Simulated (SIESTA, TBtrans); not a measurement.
# Green-function transport: point contact of two Pt(111) tips, apexes (Pt and Pt) 2.66 Å apart as built, 3 x 3 cell, first of a series, part 2 of 4

The experiment to be met: the conductance histogram of clean platinum break junctions at 4.2 K has a large peak at 1.4 to 1.8 G0, from contacts of one atom (Measurement of the conductance of a hydrogen molecule (2002), arXiv cond-mat/0208407). Aim: the trend of the conductance over a series that starts from point contact of two Pt(111) tips, apexes (Pt and Pt) 2.66 Å apart as built, 3 x 3 cell. The current runs along the third cell vector; the first and last atoms are layers of the leads.

SIESTA 5.4.2 and TBtrans 5.4.2; LDA, numerical atomic orbitals (SZP), PseudoDojo norm-conserving files converted to PSML; Green functions with half-infinite leads (the session's first sound run).

So far. Step 2 (The electrode): SIESTA lists orbital radii in bohr. The longest on the lead's atoms, 6.32 bohr, is 3.34 Å, so two such orbitals overlap up to 6.69 Å; the nearest atoms of layers two apart are 9.31 Å apart. The projectors of the pseudopotentials let the Hamiltonian reach a little farther than the overlap. Step 3 (Self-consistent junction, 0 V, case apex distance 2.66 …): This run is periodic; the leads' self-energies come in only at the next step.

**4. Transmission at zero bias, case apex distance 2.66 Å**

This step: LDA, numerical atomic orbitals (SZP), PseudoDojo norm-conserving files converted to PSML; Hamiltonian of the periodic cell between leads' self-energies (TBtrans 5.4.2).

With the Hamiltonian fixed, the transmission follows on an energy grid along the real axis; no further self-consistency is needed.

The input, TBT.fdf:

```
TS.Voltage 0 eV
TBT.HS DEV.TSHS
%block TBT.k
  4 0 0 0.0
  0 4 0 0.0
  0 0 1 0.0
%endblock TBT.k
%block TBT.Contour.line
  from -1.02 eV to 1.02 eV
  delta 0.04 eV
  method mid-rule
%endblock TBT.Contour.line
TBT.T.Bulk true
TBT.DOS.Gf true
TBT.T.Eig 3
TBT.Elecs.Eta 0.0001 eV
%include DEV.fdf
```

On the command line:

```console
$ OMP_NUM_THREADS=1 mpirun -n 4 tbtrans TBT.fdf > s0.tbt0.out
```

The program printed:

```text
[set-up: chosen lines alone; mixer, timer, moment and ruler lines and repeats of a warning are left out throughout]
                           *  WELCOME TO TBtrans  *
reinit: Reading from file TBT.fdf
reinit: System Label: DEV
tbt: Number of transport k-points = 10
tbt: Electronic temperature (reference)             =  300.0000 K
tbt: No applied bias
tbt:           >> Electrodes <<
tbt: >> Left
tbt:   Chemical shift                               =    0.000000 eV
tbt:   Electronic temperature                       =  300.000000 K
tbt:   Electrode self-energy imaginary Eta          =  0.1000E-03 eV
tbt: >> Right
tbt:   Chemical shift                               =    0.000000 eV
tbt:   Electronic temperature                       =  300.000000 K
tbt:   Electrode self-energy imaginary Eta          =  0.1000E-03 eV
ts:              >> TBtrans contour <<
 Left principal cell is perfect!
 Right principal cell is perfect!
Region (17): [A]-device
  [ 28 -- 44 ]
  [ 1 -- 27 ]
  [ 28 -- 31 ]
  [ 45 -- 71 ]
  [ 33 -- 44 ]
Region (3): [TRI] device region
tbt: [memory] sum of electrode and sparse: 31.189 MB
tbt: Estimated file size of DEV.TBT.nc: 1.818 MB
[...]
Currents (ensure entire Fermi function window):
Left -> Right, V [V] / I [A]:  0.00000     V /  0.00000     A
Left -> Right, V [V] / P [W]:  0.00000     V /  0.00000     W
```

Run time: 11 min. Hardware: 4 MPI ranks of Arm Neoverse V1, shared host; peak memory 0.42 GiB.

This step gave:

```yaml
transmission_at_the_fermi_level: 1.811
open_channels_of_the_lead: 16.23
conductance: 1.879 G₀
```

One spin. The transmission by energy, zero at the Fermi level:

| energy (eV) | transmission |
| --- | --- |
| -1.000 | 2.17 |
| -0.920 | 2.22 |
| -0.880 | 2.45 |
| -0.800 | 2.74 |
| -0.720 | 2.58 |
| -0.640 | 2.60 |
| -0.600 | 2.65 |
| -0.520 | 2.14 |
| -0.440 | 2.29 |
| -0.360 | 2.51 |
| -0.320 | 2.48 |
| -0.280 | 2.61 |
| -0.240 | 2.57 |
| -0.160 | 2.37 |
| -0.120 | 2.34 |
| -0.040 | 1.87 |
| 0.000 | 1.81 |
| 0.040 | 1.78 |
| 0.120 | 2.27 |
| 0.160 | 2.15 |
| 0.240 | 1.50 |
| 0.320 | 1.19 |
| 0.360 | 1.15 |
| 0.440 | 1.09 |
| 0.520 | 1.09 |
| 0.600 | 1.09 |
| 0.640 | 1.08 |
| 0.720 | 1.08 |
| 0.800 | 1.07 |
| 0.880 | 1.07 |
| 0.920 | 1.07 |
| 1.000 | 1.08 |

At the mean Fermi level; k in fractions of b1, b2. Transmission by k:

| k1 | k2 | weight | t |
| --- | --- | --- | --- |
| -0.25 | 2.19e-17 | 0.125 | 2.358 |
| 0 | 0 | 0.0625 | 1.563 |
| 0.5 | -4.38e-17 | 0.0625 | 2.064 |
| -0.25 | 0.25 | 0.125 | 1.179 |
| 0 | 0.25 | 0.125 | 2.358 |
| 0.25 | 0.25 | 0.125 | 2.357 |
| 0.5 | 0.25 | 0.125 | 1.179 |
| -0.25 | 0.5 | 0.125 | 1.179 |
| 0 | 0.5 | 0.0625 | 2.064 |
| 0.5 | 0.5 | 0.0625 | 2.064 |

One spin. The open channels of the lead by energy, zero at the Fermi level:

energy (eV), open channels of the lead and a bar from the least value:
```
   -1.000       17.6 #############################
   -0.960       17.6 #############################
   -0.880       15.7 ########################
   -0.840       15.7 ########################
   -0.800       14.6 ######################
   -0.720       13.9 ####################
   -0.680       13.9 ####################
   -0.640       13.9 ####################
   -0.560       13.9 ####################
   -0.520       13.9 ####################
   -0.440       16.9 ###########################
   -0.400       16.1 #########################
   -0.360       16.5 ##########################
   -0.280       17.3 ############################
   -0.240       17.6 #############################
   -0.200       18.0 ##############################
   -0.120       17.7 #############################
   -0.080       17.4 ############################
   -0.040       16.6 ###########################
    0.000       16.2 ##########################
    0.040       13.3 ##################
    0.080       12.9 ##################
    0.120       11.8 ###############
    0.200       11.8 ###############
    0.240        9.2 ########
    0.280        7.7 #####
    0.360        7.3 ####
    0.400        8.4 ######
    0.440        6.9 ###
    0.520        7.7 #####
    0.560        6.9 ###
    0.640        6.2 #
    0.680        6.2 #
    0.720        6.2 #
    0.800        5.8 
    0.840        5.8 
    0.880        5.8 
    0.960        5.8 
    1.000        5.8
```

The eigenchannel transmission by energy, zero at the Fermi level:

| energy (eV) | channel 1 | channel 2 | channel 3 |
| --- | --- | --- | --- |
| -1.000 | 0.885 | 0.652 | 0.394 |
| -0.960 | 0.896 | 0.738 | 0.344 |
| -0.880 | 0.932 | 0.769 | 0.479 |
| -0.840 | 0.941 | 0.847 | 0.547 |
| -0.800 | 0.937 | 0.845 | 0.617 |
| -0.720 | 0.956 | 0.818 | 0.642 |
| -0.680 | 0.937 | 0.815 | 0.528 |
| -0.640 | 0.955 | 0.889 | 0.645 |
| -0.560 | 0.949 | 0.787 | 0.539 |
| -0.520 | 0.950 | 0.700 | 0.421 |
| -0.440 | 0.938 | 0.764 | 0.526 |
| -0.400 | 0.979 | 0.822 | 0.563 |
| -0.360 | 0.980 | 0.915 | 0.571 |
| -0.280 | 0.975 | 0.882 | 0.719 |
| -0.240 | 0.983 | 0.855 | 0.695 |
| -0.200 | 0.963 | 0.849 | 0.681 |
| -0.120 | 0.964 | 0.683 | 0.659 |
| -0.080 | 0.944 | 0.670 | 0.424 |
| -0.040 | 0.932 | 0.541 | 0.353 |
| 0.000 | 0.894 | 0.520 | 0.350 |
| 0.040 | 0.874 | 0.602 | 0.268 |
| 0.080 | 0.901 | 0.771 | 0.431 |
| 0.120 | 0.880 | 0.806 | 0.574 |
| 0.200 | 0.905 | 0.693 | 0.317 |
| 0.240 | 0.886 | 0.398 | 0.219 |
| 0.280 | 0.921 | 0.240 | 0.0967 |
| 0.360 | 0.971 | 0.136 | 0.0446 |
| 0.400 | 0.983 | 0.109 | 0.0493 |
| 0.440 | 0.986 | 0.0728 | 0.0322 |
| 0.520 | 0.992 | 0.0708 | 0.0312 |
| 0.560 | 0.985 | 0.0722 | 0.0370 |
| 0.640 | 0.987 | 0.0626 | 0.0328 |
| 0.680 | 0.985 | 0.0605 | 0.0331 |
| 0.720 | 0.981 | 0.0603 | 0.0340 |
| 0.800 | 0.977 | 0.0573 | 0.0363 |
| 0.840 | 0.975 | 0.0566 | 0.0377 |
| 0.880 | 0.974 | 0.0568 | 0.0394 |
| 0.960 | 0.971 | 0.0591 | 0.0431 |
| 1.000 | 0.970 | 0.0609 | 0.0453 |

The conductance is 1.88 G0. The largest eigenchannels at the Fermi level pass 0.89, 0.52 and 0.35 (means over the transverse mesh). By hand: With G0 = 2e²/h = 77.48 µS, G = 1.88 × 77.48 µS = 146 µS, a resistance of 6.87 kΩ a cell.

**5. Self-consistent junction, 0 V, case apex distance 2.81 Å**

This step: LDA, numerical atomic orbitals (SZP), PseudoDojo norm-conserving files converted to PSML; periodic run of the junction (SIESTA 5.4.2).

Changed here: apex distance 2.81 Å.

The input, DEV.fdf:

```
SystemLabel DEV
NumberOfAtoms 71
NumberOfSpecies 1
%block ChemicalSpeciesLabel
  1 78 Pt
%endblock ChemicalSpeciesLabel
LatticeConstant 1.0 Ang
%block LatticeVectors
  8.421642 0.000000 0.000000
  4.210821 7.293356 0.000000
  0.000000 0.000000 25.501598
%endblock LatticeVectors
AtomicCoordinatesFormat Ang
%block AtomicCoordinatesAndAtomicSpecies
  0.000000 0.000000 1.146040 1
  1.403607 2.431119 1.146040 1
  2.807214 4.862237 1.146040 1
  2.807214 0.000000 1.146040 1
  4.210821 2.431119 1.146040 1
  5.614428 4.862237 1.146040 1
  5.614428 0.000000 1.146040 1
  7.018035 2.431119 1.146040 1
  8.421642 4.862237 1.146040 1
  1.403607 0.810373 3.438121 1
  2.807214 3.241491 3.438121 1
  4.210821 5.672610 3.438121 1
  4.210821 0.810373 3.438121 1
  5.614428 3.241491 3.438121 1
  7.018035 5.672610 3.438121 1
  7.018035 0.810373 3.438121 1
  8.421642 3.241491 3.438121 1
  9.825249 5.672610 3.438121 1
  2.807214 1.620746 5.730201 1
  4.210821 4.051864 5.730201 1
  5.614428 6.482983 5.730201 1
  5.614428 1.620746 5.730201 1
  7.018035 4.051864 5.730201 1
  8.421642 6.482983 5.730201 1
  8.421642 1.620746 5.730201 1
  9.825249 4.051864 5.730201 1
  11.228856 6.482983 5.730201 1
  4.210821 2.431119 8.022282 1
  5.614428 4.862237 8.022282 1
  7.018035 2.431119 8.022282 1
  5.614428 3.241491 10.199759 1
  5.614428 3.241491 13.009759 1
  4.210821 2.431119 15.187235 1
  5.614428 4.862237 15.187235 1
  7.018035 2.431119 15.187235 1
  2.807214 1.620746 17.479316 1
  4.210821 4.051864 17.479316 1
  5.614428 6.482983 17.479316 1
  5.614428 1.620746 17.479316 1
  7.018035 4.051864 17.479316 1
  8.421642 6.482983 17.479316 1
  8.421642 1.620746 17.479316 1
  9.825249 4.051864 17.479316 1
  11.228856 6.482983 17.479316 1
  0.000000 0.000000 19.771396 1
  1.403607 2.431119 19.771396 1
  2.807214 4.862237 19.771396 1
  2.807214 0.000000 19.771396 1
  4.210821 2.431119 19.771396 1
  5.614428 4.862237 19.771396 1
  5.614428 0.000000 19.771396 1
  7.018035 2.431119 19.771396 1
  8.421642 4.862237 19.771396 1
  1.403607 0.810373 22.063477 1
  2.807214 3.241491 22.063477 1
  4.210821 5.672610 22.063477 1
  4.210821 0.810373 22.063477 1
  5.614428 3.241491 22.063477 1
  7.018035 5.672610 22.063477 1
  7.018035 0.810373 22.063477 1
  8.421642 3.241491 22.063477 1
  9.825249 5.672610 22.063477 1
  2.807214 1.620746 24.355557 1
  4.210821 4.051864 24.355557 1
  5.614428 6.482983 24.355557 1
  5.614428 1.620746 24.355557 1
  7.018035 4.051864 24.355557 1
  8.421642 6.482983 24.355557 1
  8.421642 1.620746 24.355557 1
  9.825249 4.051864 24.355557 1
  11.228856 6.482983 24.355557 1
%endblock AtomicCoordinatesAndAtomicSpecies
XC.Functional LDA
XC.Authors PW92
PAO.BasisSize SZP
PAO.EnergyShift 0.01 Ry
PAO.SplitNorm 0.15
Mesh.Cutoff 300 Ry
ElectronicTemperature 300 K
Spin non-polarized
MaxSCFIterations 200
SCF.MustConverge true
SCF.DM.Tolerance 0.0001
SCF.H.Tolerance 0.001 eV
SCF.Mixer.Method Pulay
SCF.Mixer.Weight 0.05
SCF.Mixer.History 10
WriteMullikenPop 1
%block kgrid.MonkhorstPack
  4 0 0 0.0
  0 4 0 0.0
  0 0 2 0.0
%endblock kgrid.MonkhorstPack
%block TS.Elecs
  Left
  Right
%endblock TS.Elecs
%block TS.Elec.Left
  HS ELEC.TSHS
  chemical-potential Left
  semi-inf-direction -A3
  electrode-position 1
  bulk false
  Eta 0.0001 eV
  Out-of-core true
  tbt.Out-of-core false
%endblock TS.Elec.Left
%block TS.Elec.Right
  HS ELEC.TSHS
  chemical-potential Right
  semi-inf-direction +A3
  electrode-position end -1
  bulk false
  Eta 0.0001 eV
  Out-of-core true
  tbt.Out-of-core false
%endblock TS.Elec.Right
%block TS.ChemPots
  Left
  Right
%endblock TS.ChemPots
%block TS.ChemPot.Left
  mu V/2
  contour.eq
    begin
      C-Left
      T-Left
    end
%endblock TS.ChemPot.Left
%block TS.Contour.C-Left
  part circle
  from -120.0 eV + V/2 to -10 kT + V/2
  points 40
  method g-legendre
%endblock TS.Contour.C-Left
%block TS.Contour.T-Left
  part tail
  from prev to inf
  points 10
  method g-fermi
%endblock TS.Contour.T-Left
%block TS.ChemPot.Right
  mu -V/2
  contour.eq
    begin
      C-Right
      T-Right
    end
%endblock TS.ChemPot.Right
%block TS.Contour.C-Right
  part circle
  from -120.0 eV - V/2 to -10 kT - V/2
  points 40
  method g-legendre
%endblock TS.Contour.C-Right
%block TS.Contour.T-Right
  part tail
  from prev to inf
  points 10
  method g-fermi
%endblock TS.Contour.T-Right
TS.Elecs.Neglect.Principal true
TS.Contours.Eq.Pole 2.5 eV
%block TS.Contours.nEq
  neq
%endblock TS.Contours.nEq
%block TS.Contour.nEq.neq
  part line
  from -|V|/2 - 5 kT to |V|/2 + 5 kT
  delta 0.02 eV
  method mid-rule
%endblock TS.Contour.nEq.neq
SaveElectrostaticPotential true
DM.UseSaveDM true
SolutionMethod diagon
TS.HS.Save true
```

On the command line:

```console
$ OMP_NUM_THREADS=1 mpirun -n 4 siesta DEV.fdf > s1.scf0.out
```

The program printed:

```text
[...]
initatomlists: Number of atoms, orbitals, and projectors:     71   923  2272
siesta: k-grid: Number of k-points = 23
Attempting to read DM from file... Failed...
InitMesh: MESH = 80 x 80 x 270 = 1728000
[...]
iscf     Eharris(eV)        E_KS(eV)     FreeEng(eV)     dDmax    Ef(eV) dHmax(eV)
[...]
scf:   27  -252358.890203  -252358.890289  -252359.241596  0.000139 -3.329104  0.003320
   scf:   28  -252358.890284  -252358.890287  -252359.241598  0.000029 -3.329111  0.001286
   scf:   29  -252358.890282  -252358.890285  -252359.241599  0.000019 -3.329102  0.001098
   scf:   30  -252358.890289  -252358.890287  -252359.241599  0.000014 -3.329065  0.000832
[...]
SCF Convergence by DM+H criterion
max |DM_out - DM_in|         :     0.0000137335
max |H_out - H_in|      (eV) :     0.0008321517
SCF cycle converged after 30 iterations
siesta:         Total = -252358.890287
siesta:         Fermi =      -3.329065
dhscf: Vacuum level (max, mean) =    1.920624    1.698047 eV
Job completed
```

The job ended after 15 min (4 MPI ranks; peak memory 1.3 GiB).

The largest force on an atom between the electrode layers is 2.4 eV/Å, so this geometry lies well off its minimum at this level.

**6. T(E) at 0 V, case apex distance 2.81 Å**

This step: LDA, numerical atomic orbitals (SZP), PseudoDojo norm-conserving files converted to PSML; Hamiltonian of the periodic cell between leads' self-energies (TBtrans 5.4.2).

TBT.fdf is that of step 4.

On the command line:

```console
$ OMP_NUM_THREADS=1 mpirun -n 4 tbtrans TBT.fdf > s1.tbt0.out
```

The program printed:

```text
[set-up: chosen lines alone; mixer, timer, moment and ruler lines and repeats of a warning are left out throughout]
                           *  WELCOME TO TBtrans  *
reinit: Reading from file TBT.fdf
reinit: System Label: DEV
tbt: Number of transport k-points = 10
tbt: Electronic temperature (reference)             =  300.0000 K
tbt: No applied bias
tbt:           >> Electrodes <<
tbt: >> Left
tbt:   Chemical shift                               =    0.000000 eV
tbt:   Electronic temperature                       =  300.000000 K
[...]
tbt:   Electronic temperature                       =  300.000000 K
tbt:   Electrode self-energy imaginary Eta          =  0.1000E-03 eV
ts:              >> TBtrans contour <<
 Left principal cell is perfect!
 Right principal cell is perfect!
Region (17): [A]-device
  [ 28 -- 44 ]
  [ 1 -- 27 ]
  [ 28 -- 31 ]
  [ 45 -- 71 ]
  [ 33 -- 44 ]
Region (3): [TRI] device region
tbt: [memory] sum of electrode and sparse: 31.189 MB
tbt: Estimated file size of DEV.TBT.nc: 1.818 MB
[...]
Currents (ensure entire Fermi function window):
Left -> Right, V [V] / I [A]:  0.00000     V /  0.00000     A
Left -> Right, V [V] / P [W]:  0.00000     V /  0.00000     W
```

Wall time 11 min (4 MPI ranks); peak memory 0.42 GiB.

One spin. The transmission by energy, zero at the Fermi level:

| energy (eV) | transmission |
| --- | --- |
| -1.000 | 1.43 |
| -0.960 | 1.66 |
| -0.880 | 1.99 |
| -0.840 | 2.23 |
| -0.800 | 2.50 |
| -0.720 | 2.68 |
| -0.680 | 2.56 |
| -0.640 | 2.63 |
| -0.560 | 2.22 |
| -0.520 | 1.90 |
| -0.440 | 1.94 |
| -0.400 | 2.05 |
| -0.360 | 2.20 |
| -0.280 | 2.57 |
| -0.240 | 2.67 |
| -0.200 | 2.70 |
| -0.120 | 2.60 |
| -0.080 | 2.36 |
| -0.040 | 2.12 |
| 0.000 | 2.01 |
| 0.040 | 2.00 |
| 0.080 | 2.28 |
| 0.120 | 2.27 |
| 0.200 | 1.62 |
| 0.240 | 1.32 |
| 0.280 | 1.17 |
| 0.360 | 1.10 |
| 0.400 | 1.09 |
| 0.440 | 1.06 |
| 0.520 | 1.05 |
| 0.560 | 1.05 |
| 0.640 | 1.05 |
| 0.680 | 1.05 |
| 0.720 | 1.04 |
| 0.800 | 1.04 |
| 0.840 | 1.04 |
| 0.880 | 1.04 |
| 0.960 | 1.04 |
| 1.000 | 1.04 |

The conductance is 2.09 G0, 11 % over that of the case apex distance 2.66 Å. The largest eigenchannels at the Fermi level pass 0.93, 0.63 and 0.42 (means over the transverse mesh).

**7. Self-consistent junction, 0 V, case apex distance 3.21 Å**

This step: LDA, numerical atomic orbitals (SZP), PseudoDojo norm-conserving files converted to PSML; periodic run of the junction (SIESTA 5.4.2).

Changed here: apex distance 3.21 Å.

Edit DEV.fdf of step 5 so:

```diff
@@ -10,3 +10,3 @@
   4.210821 7.293356 0.000000
-  0.000000 0.000000 25.501598
+  0.000000 0.000000 25.901598
 %endblock LatticeVectors
@@ -45,42 +45,42 @@
   5.614428 3.241491 10.199759 1
-  5.614428 3.241491 13.009759 1
-  4.210821 2.431119 15.187235 1
-  5.614428 4.862237 15.187235 1
-  7.018035 2.431119 15.187235 1
-  2.807214 1.620746 17.479316 1
-  4.210821 4.051864 17.479316 1
-  5.614428 6.482983 17.479316 1
-  5.614428 1.620746 17.479316 1
-  7.018035 4.051864 17.479316 1
-  8.421642 6.482983 17.479316 1
-  8.421642 1.620746 17.479316 1
-  9.825249 4.051864 17.479316 1
-  11.228856 6.482983 17.479316 1
-  0.000000 0.000000 19.771396 1
-  1.403607 2.431119 19.771396 1
-  2.807214 4.862237 19.771396 1
-  2.807214 0.000000 19.771396 1
-  4.210821 2.431119 19.771396 1
-  5.614428 4.862237 19.771396 1
-  5.614428 0.000000 19.771396 1
-  7.018035 2.431119 19.771396 1
-  8.421642 4.862237 19.771396 1
-  1.403607 0.810373 22.063477 1
-  2.807214 3.241491 22.063477 1
-  4.210821 5.672610 22.063477 1
-  4.210821 0.810373 22.063477 1
-  5.614428 3.241491 22.063477 1
-  7.018035 5.672610 22.063477 1
-  7.018035 0.810373 22.063477 1
-  8.421642 3.241491 22.063477 1
-  9.825249 5.672610 22.063477 1
-  2.807214 1.620746 24.355557 1
-  4.210821 4.051864 24.355557 1
-  5.614428 6.482983 24.355557 1
-  5.614428 1.620746 24.355557 1
-  7.018035 4.051864 24.355557 1
-  8.421642 6.482983 24.355557 1
-  8.421642 1.620746 24.355557 1
-  9.825249 4.051864 24.355557 1
-  11.228856 6.482983 24.355557 1
+  5.614428 3.241491 13.409759 1
+  4.210821 2.431119 15.587235 1
+  5.614428 4.862237 15.587235 1
+  7.018035 2.431119 15.587235 1
+  2.807214 1.620746 17.879316 1
+  4.210821 4.051864 17.879316 1
+  5.614428 6.482983 17.879316 1
+  5.614428 1.620746 17.879316 1
+  7.018035 4.051864 17.879316 1
+  8.421642 6.482983 17.879316 1
+  8.421642 1.620746 17.879316 1
+  9.825249 4.051864 17.879316 1
+  11.228856 6.482983 17.879316 1
+  0.000000 0.000000 20.171396 1
+  1.403607 2.431119 20.171396 1
+  2.807214 4.862237 20.171396 1
+  2.807214 0.000000 20.171396 1
+  4.210821 2.431119 20.171396 1
+  5.614428 4.862237 20.171396 1
+  5.614428 0.000000 20.171396 1
+  7.018035 2.431119 20.171396 1
+  8.421642 4.862237 20.171396 1
+  1.403607 0.810373 22.463477 1
+  2.807214 3.241491 22.463477 1
+  4.210821 5.672610 22.463477 1
+  4.210821 0.810373 22.463477 1
+  5.614428 3.241491 22.463477 1
+  7.018035 5.672610 22.463477 1
+  7.018035 0.810373 22.463477 1
+  8.421642 3.241491 22.463477 1
+  9.825249 5.672610 22.463477 1
+  2.807214 1.620746 24.755557 1
+  4.210821 4.051864 24.755557 1
+  5.614428 6.482983 24.755557 1
+  5.614428 1.620746 24.755557 1
+  7.018035 4.051864 24.755557 1
+  8.421642 6.482983 24.755557 1
+  8.421642 1.620746 24.755557 1
+  9.825249 4.051864 24.755557 1
+  11.228856 6.482983 24.755557 1
 %endblock AtomicCoordinatesAndAtomicSpecies
```

On the command line:

```console
$ OMP_NUM_THREADS=1 mpirun -n 4 siesta DEV.fdf > s2.scf0.out
```

The program printed:

```text
[...]
initatomlists: Number of atoms, orbitals, and projectors:     71   923  2272
siesta: k-grid: Number of k-points = 23
Attempting to read DM from file... Failed...
InitMesh: MESH = 80 x 80 x 270 = 1728000
[...]
iscf     Eharris(eV)        E_KS(eV)     FreeEng(eV)     dDmax    Ef(eV) dHmax(eV)
[...]
scf:   29  -252357.843470  -252357.843462  -252358.213034  0.000060 -3.329314  0.002687
   scf:   30  -252357.843440  -252357.843451  -252358.213035  0.000022 -3.329271  0.001383
   scf:   31  -252357.843463  -252357.843457  -252358.213036  0.000016 -3.329288  0.001223
   scf:   32  -252357.843466  -252357.843461  -252358.213036  0.000013 -3.329305  0.000848
[...]
SCF Convergence by DM+H criterion
max |DM_out - DM_in|         :     0.0000133515
max |H_out - H_in|      (eV) :     0.0008484320
SCF cycle converged after 32 iterations
siesta:         Total = -252357.843461
siesta:         Fermi =      -3.329305
dhscf: Vacuum level (max, mean) =    1.869187    1.584239 eV
Job completed
```

Wall time 16 min (4 MPI ranks); peak memory 1.3 GiB.

The largest force on an atom between the electrode layers is 2.3 eV/Å, so this geometry lies well off its minimum at this level.

(Continued in part 3 of 4.)

[Logs are printed without paths, hosts, clocks, repeated set-up lines and the standing remarks that a program may print on its own settings, such as how far it seeks lower states.]

[Hosts, paths, dates, database ids (printed as entryN), source tags and the programs' standing remarks are cut or masked in the printed files.]

[The hand estimate by Mott's formula is printed only where it lies within 25 % of the full integral.]
